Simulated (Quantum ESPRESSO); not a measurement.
## BP: electronic free energy of the static lattice less the lowest against volume, fitted and tested on a withheld row

System: BP, 1 B and 1 P in the cell, space group F-43m. From the study “BP (F-43m): from Born charge to LO-TO splitting”.

Method: DFT PBE, scalar-relativistic, plane waves, PseudoDojo norm-conserving pseudopotentials (Quantum ESPRESSO 7.5). Settings shared by all rows: cutoff 84 Ry, 12×12×12 k-mesh, fixed occupations, SCF threshold 1.00e-12 Ry.

Each row is one run; the cell is scaled evenly and the fractional positions agree within 0.0002.

Results; the value marked ? is withheld (times on 4 MPI ranks of AMD EPYC 9R14 (Zen 4), shared host):

| volume (Å³/atom) | electronic free energy of the static lattice less the lowest (meV/atom) | time |
| --- | --- | --- |
| 11.048 | 23.53 | 5 s |
| 11.401 | 5.61 | 5.2 s |
| 11.753 | 0.00 | 5.3 s |
| 12.106 | ? | 5.2 s |
| 12.459 | 19.36 | 6.2 s |

Q: Fit the rows given and predict the electronic free energy of the static lattice less the lowest at volume = 12.106 Å³/atom.

**Law.** Energy against volume follows the Birch–Murnaghan form, which is a polynomial in the Eulerian strain: second order (which fixes B′ at 4), a parabola in t = (V/11.753)^(−2/3) − 1. In symbols, E = c0 + c1 t + c2 t², with electronic free energy of the static lattice less the lowest in meV/atom.

**Fit.** Least squares on 4 rows gives c0 = 0.022165, c1 = -0.41557 and c2 = 13277.7.

| volume (Å³/atom) | t | computed | fit | computed − fit |
| --- | --- | --- | --- | --- |
| 11.048 | 0.042102 | 23.53 | 23.540 | -0.010 |
| 11.401 | 0.020479 | 5.61 | 5.582 | 0.028 |
| 11.753 | 0 | 0.00 | 0.022 | -0.022 |
| 12.459 | -0.038143 | 19.36 | 19.356 | 0.004 |

The slope vanishes at t = 1.57e-5, so the minimum lies at V = 11.753 × (1 + t)^(−3/2) = 11.75 Å³/atom. There B = V d²E/dV² = (4/9)(1 + t)² (d²E/dt²) / V = 161 GPa.

**Prediction.** At volume = 12.106 Å³/atom, t = -0.019535, so the law predicts 5.097 meV/atom. The computed value is 5.06 meV/atom, 0.037 below the prediction. The row lies between fitted rows, so this is an interpolation.

[Hosts, paths, dates, database ids (printed as entryN), source tags and the programs' standing remarks are cut or masked in the printed files.]
